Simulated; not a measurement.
## F_i (4-fold void) (−1) in a 72-atom cell of ZnF2 (P4_2/mnm)

Aim: the structure, spin and electronic states of F_i (4-fold void) in ZnF2 (P4_2/mnm) with charge −1. The model is a cell of 72 host atoms with 1 F put in.

Program: an electronic-structure code. Level of theory: plane-wave PAW DFT, PBEsol; relaxation and single points of a defect supercell at fixed charge in a uniform background. Results are calculated unless marked as measured.

## 1. Set-up

The cell holds 73 atoms: 24 Zn and 49 F. Cell: a = 9.434 Å, b = 9.434 Å, c = 9.386 Å, α = 90.0°, β = 90.0°, γ = 90.0°. It derives from ZnF2 (space group P4_2/mnm). Nearest the centre at fractional (0.250, 0.000, 0.250): F73 at 0.00 Å, F27 at 1.88 Å, F11 at 1.88 Å, F4 at 1.88 Å, F24 at 1.88 Å, Zn8 at 2.48 Å, Zn1 at 2.48 Å, Zn19 at 2.48 Å. The cell carries charge −1.

Screening for the image-charge correction: ε∞ = (2.57, 2.57, 2.68), ε0 = (8.79, 8.79, 6.75), from a response run on this crystal (DFPT, PBEsol) at that run's own cell.

The cell's shortest repeat is 9.4 Å.

## 2. Relaxing the atoms, PBEsol

Random displacements of about 0.05 Å break the site symmetry at the start, so that the relaxation can reach a distorted minimum if there is one. Forces are taken at one point at (¼, ¼, ¼). The cell holds 1 electron more than the neutral one, with a uniform background that keeps it neutral on the whole.

Contents of qm1.relax/input.yaml:

```yaml
crystal:
  lattice:
    - [9.43438626, 0.0, 0.0]
    - [0.0, 9.43438626, 0.0]
    - [0.0, 0.0, 9.38579051]
  atoms:
    - { symbol: Zn, position: [0.25, 0.25, 0.16666667] }
    - { symbol: Zn, position: [0.0, 0.0, 0.0] }
    - { symbol: F, position: [0.34808194, 0.34808194, 0.0] }
    - { symbol: F, position: [0.40191806, 0.09808194, 0.16666667] }
    - { symbol: F, position: [0.15191806, 0.15191806, 0.0] }
    - { symbol: F, position: [0.09808194, 0.40191806, 0.16666667] }
    - { symbol: Zn, position: [0.25, 0.25, 0.5] }
    - { symbol: Zn, position: [0.0, 0.0, 0.33333333] }
    - { symbol: F, position: [0.34808194, 0.34808194, 0.33333333] }
    - { symbol: F, position: [0.40191806, 0.09808194, 0.5] }
    - { symbol: F, position: [0.15191806, 0.15191806, 0.33333333] }
    - { symbol: F, position: [0.09808194, 0.40191806, 0.5] }
    - { symbol: Zn, position: [0.25, 0.25, 0.83333333] }
    - { symbol: Zn, position: [0.0, 0.0, 0.66666667] }
    - { symbol: F, position: [0.34808194, 0.34808194, 0.66666667] }
    - { symbol: F, position: [0.40191806, 0.09808194, 0.83333333] }
    - { symbol: F, position: [0.15191806, 0.15191806, 0.66666667] }
    - { symbol: F, position: [0.09808194, 0.40191806, 0.83333333] }
    - { symbol: Zn, position: [0.25, 0.75, 0.16666667] }
    - { symbol: Zn, position: [0.0, 0.5, 0.0] }
    - { symbol: F, position: [0.34808194, 0.84808194, 0.0] }
    - { symbol: F, position: [0.40191806, 0.59808194, 0.16666667] }
    - { symbol: F, position: [0.15191806, 0.65191806, 0.0] }
    - { symbol: F, position: [0.09808194, 0.90191806, 0.16666667] }
    - { symbol: Zn, position: [0.25, 0.75, 0.5] }
    - { symbol: Zn, position: [0.0, 0.5, 0.33333333] }
    - { symbol: F, position: [0.34808194, 0.84808194, 0.33333333] }
    - { symbol: F, position: [0.40191806, 0.59808194, 0.5] }
    - { symbol: F, position: [0.15191806, 0.65191806, 0.33333333] }
    - { symbol: F, position: [0.09808194, 0.90191806, 0.5] }
    - { symbol: Zn, position: [0.25, 0.75, 0.83333333] }
    - { symbol: Zn, position: [0.0, 0.5, 0.66666667] }
    - { symbol: F, position: [0.34808194, 0.84808194, 0.66666667] }
    - { symbol: F, position: [0.40191806, 0.59808194, 0.83333333] }
    - { symbol: F, position: [0.15191806, 0.65191806, 0.66666667] }
    - { symbol: F, position: [0.09808194, 0.90191806, 0.83333333] }
    - { symbol: Zn, position: [0.75, 0.25, 0.16666667] }
    - { symbol: Zn, position: [0.5, 0.0, 0.0] }
    - { symbol: F, position: [0.84808194, 0.34808194, 0.0] }
    - { symbol: F, position: [0.90191806, 0.09808194, 0.16666667] }
    - { symbol: F, position: [0.65191806, 0.15191806, 0.0] }
    - { symbol: F, position: [0.59808194, 0.40191806, 0.16666667] }
    - { symbol: Zn, position: [0.75, 0.25, 0.5] }
    - { symbol: Zn, position: [0.5, 0.0, 0.33333333] }
    - { symbol: F, position: [0.84808194, 0.34808194, 0.33333333] }
    - { symbol: F, position: [0.90191806, 0.09808194, 0.5] }
    - { symbol: F, position: [0.65191806, 0.15191806, 0.33333333] }
    - { symbol: F, position: [0.59808194, 0.40191806, 0.5] }
    - { symbol: Zn, position: [0.75, 0.25, 0.83333333] }
    - { symbol: Zn, position: [0.5, 0.0, 0.66666667] }
    - { symbol: F, position: [0.84808194, 0.34808194, 0.66666667] }
    - { symbol: F, position: [0.90191806, 0.09808194, 0.83333333] }
    - { symbol: F, position: [0.65191806, 0.15191806, 0.66666667] }
    - { symbol: F, position: [0.59808194, 0.40191806, 0.83333333] }
    - { symbol: Zn, position: [0.75, 0.75, 0.16666667] }
    - { symbol: Zn, position: [0.5, 0.5, 0.0] }
    - { symbol: F, position: [0.84808194, 0.84808194, 0.0] }
    - { symbol: F, position: [0.90191806, 0.59808194, 0.16666667] }
    - { symbol: F, position: [0.65191806, 0.65191806, 0.0] }
    - { symbol: F, position: [0.59808194, 0.90191806, 0.16666667] }
    - { symbol: Zn, position: [0.75, 0.75, 0.5] }
    - { symbol: Zn, position: [0.5, 0.5, 0.33333333] }
    - { symbol: F, position: [0.84808194, 0.84808194, 0.33333333] }
    - { symbol: F, position: [0.90191806, 0.59808194, 0.5] }
    - { symbol: F, position: [0.65191806, 0.65191806, 0.33333333] }
    - { symbol: F, position: [0.59808194, 0.90191806, 0.5] }
    - { symbol: Zn, position: [0.75, 0.75, 0.83333333] }
    - { symbol: Zn, position: [0.5, 0.5, 0.66666667] }
    - { symbol: F, position: [0.84808194, 0.84808194, 0.66666667] }
    - { symbol: F, position: [0.90191806, 0.59808194, 0.83333333] }
    - { symbol: F, position: [0.65191806, 0.65191806, 0.66666667] }
    - { symbol: F, position: [0.59808194, 0.90191806, 0.83333333] }
    - { symbol: F, position: [0.25, 0.0, 0.25] }
  host:
    repeats: [2, 2, 3]
    atoms:
      - { symbol: Zn, position: [0.5, 0.5, 0.5] }
      - { symbol: Zn, position: [0.0, 0.0, 0.0] }
      - { symbol: F, position: [0.69616388, 0.69616388, 0.0] }
      - { symbol: F, position: [0.80383612, 0.19616388, 0.5] }
      - { symbol: F, position: [0.30383612, 0.30383612, 0.0] }
      - { symbol: F, position: [0.19616388, 0.80383612, 0.5] }
total_charge: -1
basis:
  ecutwfc: 420
  xc_grid: 2
hamiltonian:
  xc: pbesol
kpoints:
  mp_grid: { grid: [1, 1, 1], shift: [0.25, 0.25, 0.25] }
scf:
  occupations: { method: fixed }
  max_iter: 60
output:
  forces: true
  charged_corrections:
    epsilon: [2.57, 2.57, 2.68]
    static_epsilon: [8.79, 8.79, 6.75]
    defect_position: [0.25, 0.0, 0.25]
relax:
  f_tol: 0.02
  max_steps: 80
  random_displacement: { amplitude: 0.05, seed: 7029 }
checkpoint:
  write: "../qm1.relax.run"
  compress: false
  write_wavefunctions: true
  write_every: 100000
```

Started as:

```bash
$ dft run input.yaml --threads 4 --pin off --max-ram 7536MiB --backend cpu --events-out ev --progress --plain --runs-dir out
```

Numbers of over 12 decimals in the logs are rounded to 6 here.

What it wrote:

```text
[... repeated set-up lines and file paths are left out, and long positions are rounded to six places ...]
Engine: dft, aarch64-unknown-linux-gnu
Pseudopotentials: kind: paw
Pseudopotential: Zn, paw, valence charge 12, recommended cutoff 420 eV (normal), Zn.paw
Pseudopotential: F, paw, valence charge 7, recommended cutoff 420 eV (normal), F.paw
Functional definition: PBEsol
  exchange = pbesol_x
  correlation = pbesol_c
Crystal: 73 atoms, lattice volume = 835.407 Å³
Basis set: ecut = 420 eV, 16327 PW (Γ), exchange–correlation on 128×128×128 points (8 copies of the dense FFT grid, shifted against one another)
Bands: 389, of which v1, the nominal top of the filled ones, is band 316 counted from 1 (315 counted from 0)
Symmetry: 1 space group operations
k-points: 1
Non-local potential: Zn, projectors of the file, l = 0: 2, l = 1: 2, l = 2: 3, l = 3: 1
Non-local potential: F, projectors of the file, l = 0: 2, l = 1: 2, l = 2: 1
PAW form: soft (Blöchl's): semilocal exchange-correlation on the pseudo side does not see the compensation charge
PAW frozen core: Zn, regenerated for the run's functional, and the local potential with it (the file was generated under x = pbe(κ = 0.804, μ = 0.219515), c = pbe(β = 0.066725))
PAW frozen core: F, regenerated for the run's functional, and the local potential with it (the file was generated under x = pbe(κ = 0.804, μ = 0.219515), c = pbe(β = 0.066725))
PAW one-centre angular grid: Zn, 590 points (default); XC on 64 Gauss nodes
PAW one-centre angular grid: F, 110 points (default); XC on 64 Gauss nodes
Initial density: superposition of atomic densities (neutral atoms scaled as one to the charged cell's electrons: chi_scale 0, normalization atom), corrected by the library's trained network
Initial wavefunctions: pseudopotential atomic-orbital guess
Functional: x = pbesol(κ = 0.804, μ = 0.123457), c = pbesol(β = 0.046)
SCF iter   1: F=—  HF=-117981.834724 eV  |F-HF|=—  |Δ(HF+E_count)|=         —  Δρ=2.49e-2  dr2=4.13e0  ethr=1.77e-3  ⟨swp⟩=5.0  Hψ=1262  notcnv=0  defer=70
preconditioner: auto → Resta (q_TF=auto, 2.604 Å⁻¹)  ε∞=5.1  [insulator: Δε(μ)=1.793 eV  Ē_g=15.903 eV  n_scr=250 (ndim 8)  ℏωp=32.3 eV  f_vac=0.121  ε∞_Penn≈5.1]
SCF iter   2: F=—  HF=-117980.699939 eV  |F-HF|=—  |Δ(HF+E_count)|=    1.13e0  Δρ=7.45e-3  dr2=2.96e-1  ethr=6.54e-4  ⟨swp⟩=2.0  Hψ=694  notcnv=0  defer=69
SCF iter   3: F=—  HF=-117980.627308 eV  |F-HF|=—  |Δ(HF+E_count)|=   7.26e-2  Δρ=3.08e-3  dr2=1.99e-1  ethr=4.68e-5  ⟨swp⟩=2.0  Hψ=692  notcnv=0  defer=71
SCF iter   4: F=—  HF=-117980.603846 eV  |F-HF|=—  |Δ(HF+E_count)|=   2.35e-2  Δρ=6.00e-3  dr2=2.30e-1  ethr=3.14e-5  ⟨swp⟩=3.0  Hψ=591  notcnv=0  defer=71
SCF iter   5: F=—  HF=-117980.584192 eV  |F-HF|=—  |Δ(HF+E_count)|=   1.97e-2  Δρ=1.10e-3  dr2=1.66e-2  ethr=3.14e-5  ⟨swp⟩=2.0  Hψ=692  notcnv=0  defer=71
SCF iter   6: F=—  HF=-117980.583248 eV  |F-HF|=—  |Δ(HF+E_count)|=   9.45e-4  Δρ=3.80e-4  dr2=1.26e-3  ethr=2.63e-6  ⟨swp⟩=2.0  Hψ=335  notcnv=0  defer=71
SCF iter   7: F=—  HF=-117980.585230 eV  |F-HF|=—  |Δ(HF+E_count)|=   1.98e-3  Δρ=3.30e-4  dr2=1.12e-3  ethr=1.99e-7  ⟨swp⟩=2.0  Hψ=591  notcnv=0  defer=71
SCF iter   8: F=—  HF=-117980.585150 eV  |F-HF|=—  |Δ(HF+E_count)|=   8.06e-5  Δρ=5.85e-5  dr2=3.58e-5  ethr=1.78e-7  ⟨swp⟩=2.0  Hψ=588  notcnv=0  defer=71
SCF iter   9: F=—  HF=-117980.585170 eV  |F-HF|=—  |Δ(HF+E_count)|=   1.98e-5  Δρ=5.27e-5  dr2=1.51e-5  ethr=1.58e-9  ⟨swp⟩=4.0  Hψ=1282  notcnv=0
SCF iter  10: F=-117980.585164 eV  HF=-117980.585168 eV  |F-HF|=4.18e-6  |Δ(HF+E_count)|=   1.69e-6  Δρ=2.19e-5  dr2=5.39e-6  ethr=1.58e-9  ⟨swp⟩=4.0  Hψ=1011  notcnv=0
SCF 1 converged in 10 iterations: F = -117980.585164 eV  dr2 = 5.39e-6
  greatest PAW one-centre occupation: 0.995 electrons in one spin orbital (limit 2), on the Zn atom at site 19 (counted from 0), in its partial waves of l = 2
relax step   1: F+E_penalty+E_count = -117980.58516381 eV  Δ(F+E_penalty+E_count) = +0.000e0 eV  max|allowed force component| = 4.388e0 eV/Å  Δτ_max = 0.0000 Å  (10 SCF iters, dr2 threshold 1.00e-5 eV, accepted)
[... the SCF cycles and remarks between the steps are left out from here to the last step ...]
relax step   2: F+E_penalty+E_count = -117983.92854491 eV  Δ(F+E_penalty+E_count) = -3.343e0 eV  max|allowed force component| = 2.383e0 eV/Å  Δτ_max = 0.1968 Å  (7 SCF iters, dr2 threshold 1.00e-4 eV, accepted)
relax step   3: F+E_penalty+E_count = -117985.82481687 eV  Δ(F+E_penalty+E_count) = -1.896e0 eV  max|allowed force component| = 7.560e-1 eV/Å  Δτ_max = 0.1944 Å  (7 SCF iters, dr2 threshold 1.00e-4 eV, accepted)
relax step   4: F+E_penalty+E_count = -117986.51877808 eV  Δ(F+E_penalty+E_count) = -6.940e-1 eV  max|allowed force component| = 7.810e-2 eV/Å  Δτ_max = 0.2000 Å  (7 SCF iters, dr2 threshold 5.75e-5 eV, accepted)
relax step   5: F+E_penalty+E_count = -117986.55090605 eV  Δ(F+E_penalty+E_count) = -3.213e-2 eV  max|allowed force component| = 3.901e-2 eV/Å  Δτ_max = 0.1803 Å  (9 SCF iters, accepted)
relax step   6: F+E_penalty+E_count = -117986.55464020 eV  Δ(F+E_penalty+E_count) = -3.734e-3 eV  max|allowed force component| = 8.965e-3 eV/Å  Δτ_max = 0.0602 Å  (8 SCF iters, accepted)
relax step   7: F+E_penalty+E_count = -117986.55383018 eV  Δ(F+E_penalty+E_count) = +8.100e-4 eV  max|allowed force component| = 6.100e-2 eV/Å  Δτ_max = 0.0546 Å  (8 SCF iters, rejected (line search))
SCF iter   1: F=—  HF=-117986.560831 eV  |F-HF|=—  |Δ(HF+E_count)|=         —  Δρ=2.14e-3  dr2=1.57e-2  ethr=2.28e-5  ⟨swp⟩=5.0  Hψ=836  notcnv=0  defer=71
SCF iter   2: F=—  HF=-117986.554860 eV  |F-HF|=—  |Δ(HF+E_count)|=   5.97e-3  Δρ=1.00e-3  dr2=3.46e-3  ethr=2.49e-6  ⟨swp⟩=2.0  Hψ=692  notcnv=0  defer=71
SCF iter   3: F=—  HF=-117986.553499 eV  |F-HF|=—  |Δ(HF+E_count)|=   1.36e-3  Δρ=1.02e-4  dr2=4.21e-5  ethr=5.47e-7  ⟨swp⟩=2.0  Hψ=591  notcnv=0  defer=71
SCF iter   4: F=—  HF=-117986.555095 eV  |F-HF|=—  |Δ(HF+E_count)|=   1.60e-3  Δρ=7.42e-5  dr2=2.54e-5  ethr=6.66e-9  ⟨swp⟩=2.0  Hψ=636  notcnv=0  defer=69
SCF iter   5: F=—  HF=-117986.555089 eV  |F-HF|=—  |Δ(HF+E_count)|=   6.08e-6  Δρ=1.23e-5  dr2=1.51e-6  ethr=4.03e-9  ⟨swp⟩=2.0  Hψ=631  notcnv=0  defer=69
SCF iter   6: F=—  HF=-117986.555089 eV  |F-HF|=—  |Δ(HF+E_count)|=   2.18e-7  Δρ=8.28e-6  dr2=5.80e-7  ethr=2.40e-10  ⟨swp⟩=2.0  Hψ=588  notcnv=0  defer=69
SCF iter   7: F=-117986.555088 eV  HF=-117986.555088 eV  |F-HF|=2.33e-8  |Δ(HF+E_count)|=   1.40e-7  Δρ=2.39e-6  dr2=9.81e-8  ethr=1.58e-11  ⟨swp⟩=2.0  Hψ=1297  notcnv=0
SCF 8 converged in 7 iterations: F = -117986.555088 eV  dr2 = 9.81e-8
relax step   8: F+E_penalty+E_count = -117986.55508841 eV  Δ(F+E_penalty+E_count) = -4.482e-4 eV  max|allowed force component| = 1.576e-2 eV/Å  Δτ_max = 0.0260 Å  (7 SCF iters, accepted)
NSCF: frozen V_eff on 1 k-points
the band table was solved once a step of the walk had ended and its energy, with any forces and stress, was formed, with the checks that follow a solve (1481 applications of the Hamiltonian). They found nothing against the state; [...]
SCF converged after 7 iterations
Free energy (F): -117986.555088 eV
Harris-Foulkes:  -117986.555088 eV  (|F-HF|=2.33e-8)
Internal energy: -117986.555088 eV  (E = F + TS)
E sigma→0 (E₀):  -117986.555088 eV
Fermi energy:    3.594309 eV
--- Per-component energies (eV) ---
  E_band       = -1282.485320
  E_kinetic    = 13237.562874
  E_local      = -69259.773003  (includes V_loc(G=0)·N_el)
  E_nonlocal   = 18645.617842
  E_hartree    = 27687.240276
  E_xc         = -7052.151604
  E_vxc        = -6160.207460  (∫ρ·V_xc dr)
  E_paw        = -52700.896612  (= ΣΔE_a)
  E_vpaw       = -13120.265826  (= ΣTr[D̂ρ^β])
  E_aug_tail   = 0.090191  (compensation charges beyond the density's cutoff)
  E_ewald      = -48565.461261
  E_core_change = 21.216207  (= ΣΔE_core)
  E_smearing   = -0.000000  (= −TS)
  E_closure    = -0.000000  (closes the sum)
  E_deformation_potential = -12.066425  (in the stress; not in F)
  Σ components = -117986.555088   (vs F -117986.555088, Δ=0.00e0)
--- Forces (eV/Å), atoms counted from 1 ---
  atom   1  Zn    -0.00029283     0.00425814    -0.00108294
  atom   2  Zn     0.00051302    -0.00178227     0.00156642
  [... 1 atom left out ...]
  atom   4  F     -0.00545418     0.00435780    -0.00288471
  [... 3 atoms left out ...]
  atom   8  Zn    -0.00424398    -0.00382608     0.00169615
  [... 2 atoms left out ...]
  atom  11  F      0.00171259     0.00439266    -0.00406264
  [... 7 atoms left out ...]
  atom  19  Zn    -0.00497279     0.00908498     0.00974478
  [... 1 atom left out ...]
  atom  21  F     -0.00087979    -0.00058948     0.00241087
  [... 2 atoms left out ...]
  atom  24  F      0.00192878     0.00165973    -0.00390716
  [... 2 atoms left out ...]
  atom  27  F     -0.00414241    -0.00464142    -0.00020556
  [... 16 atoms left out ...]
  atom  44  Zn    -0.00019167    -0.00182198     0.00624990
  [... 28 atoms left out ...]
  atom  73  F      0.00228828    -0.01576339    -0.00734598
  max |Σ_I F_I| component: 6.94e-5 eV/Å
--- Charged-cell corrections in eV (Makov–Payne, q = -1.000 e, ε = [8.790, 8.790, 6.750]) ---
  F (periodic)     = -117986.555088  (uncorrected; the corrections below are reported, never added to it)
  E_corr1          = +0.267975  (monopole, q²α_M/2ε̄L, of the cell on which ε is isotropic)
  F Makov-Payne    = -117986.287114  (F + E_corr1; no measured alignment; for a localised charge, not one spread in a band: unchecked)
  no potential alignment in this run, which stands beside a crystal: run the host's input off dft write-host-input, and read the two finished runs by dft place-levels (neither reads a slab, a wire or a sheet, whose cell leaves a vacuum)
--- Band table (eV) ---
  k-point 0: bands = ["-18.0157", "-17.8652", "-17.8500", "-17.8067", [... 381 left out ...] "17.2118", "17.2567", "17.3094", "17.3864"]
--- Relaxed structure (8 steps of the walk, 7 accepted, 0 SCFs on fresh bases) ---
  F+E_penalty+E_count = -117986.55508841 eV   max|allowed force component| = 1.576e-2 eV/Å
  atoms:
    - { symbol: Zn, position: [0.250197, 0.247472, 0.169733] }
    - { symbol: Zn, position: [-0.007800, -0.000671, -0.005098] }
    [... 1 atom left out ...]
    - { symbol: F, position: [0.426188, 0.125703, 0.155865] }
    [... 3 atoms left out ...]
    - { symbol: Zn, position: [0.026873, -0.007185, 0.321199] }
    [... 2 atoms left out ...]
    - { symbol: F, position: [0.130184, 0.184122, 0.338902] }
    [... 7 atoms left out ...]
    - { symbol: Zn, position: [0.252025, 0.768337, 0.175662] }
    [... 1 atom left out ...]
    - { symbol: F, position: [0.348560, 0.853421, 0.000783] }
    [... 2 atoms left out ...]
    - { symbol: F, position: [0.052402, 0.864238, 0.143329] }
    [... 2 atoms left out ...]
    - { symbol: F, position: [0.401787, 0.793582, 0.359958] }
    [... 16 atoms left out ...]
    - { symbol: Zn, position: [0.474940, -0.006453, 0.327311] }
    [... 28 atoms left out ...]
    - { symbol: F, position: [0.248980, -0.034258, 0.264118] }
```

Wall time 2.7 min (4 threads of Arm Neoverse V1, shared host); peak memory 2 GiB; 10 min of CPU time.

Step by step:

```
step  energy less that of the first step (eV)  largest force component (eV/Å)
   1                                   0.0000                          4.3878
   2                                  -3.3434                          2.3825
   3                                  -5.2397                          0.7560
   4                                  -5.9336                          0.0781
   5                                  -5.9657                          0.0390
   6                                  -5.9695                          0.0090
   7                                  -5.9687                          0.0610
   8                                  -5.9699                          0.0158
```

Relaxation step 7 was tried and not accepted.

The atoms that moved most (Å, from the sites as typed, ahead of the random displacement, the mean shift of all atoms taken out):

```
atom      dx      dy      dz  length
 F27   0.506  -0.514   0.252   0.764
 F24  -0.431  -0.355  -0.217   0.599
 F11  -0.205   0.304   0.054   0.371
  F4   0.229   0.261  -0.099   0.361
 F73  -0.010  -0.323   0.135   0.350
 Zn8   0.253  -0.068  -0.112   0.285
 F28  -0.094  -0.223   0.097   0.261
Zn44  -0.237  -0.061  -0.054   0.250
```

The largest force component ends at 0.0158 eV/Å, within the tolerance of 0.02 eV/Å. The energy fell by 5.97 eV, counted from the randomly displaced start.

Neighbours of F73 at the end:

```
atom  distance (Å)
Zn19         2.039
 Zn8         2.178
Zn44         2.228
 F27         2.351
 F24         2.375
 F11         2.448
  F4         2.471
 F30         2.699
```

[end of part 1 of 2]

[Logs are printed without paths, hosts, clocks, repeated set-up lines and the standing remarks that a program may print on its own settings, such as how far it seeks lower states.]

[Hosts, paths, dates, database ids (printed as entryN), source tags and the programs' standing remarks are cut or masked in the printed files.]

[A defect's name tells the site on which it was built; relaxed atoms can leave that site.]

[For some hosts the program warned that the k-mesh of the response run may be too coarse for force constants and the static dielectric constant; such warnings are not shown here.]
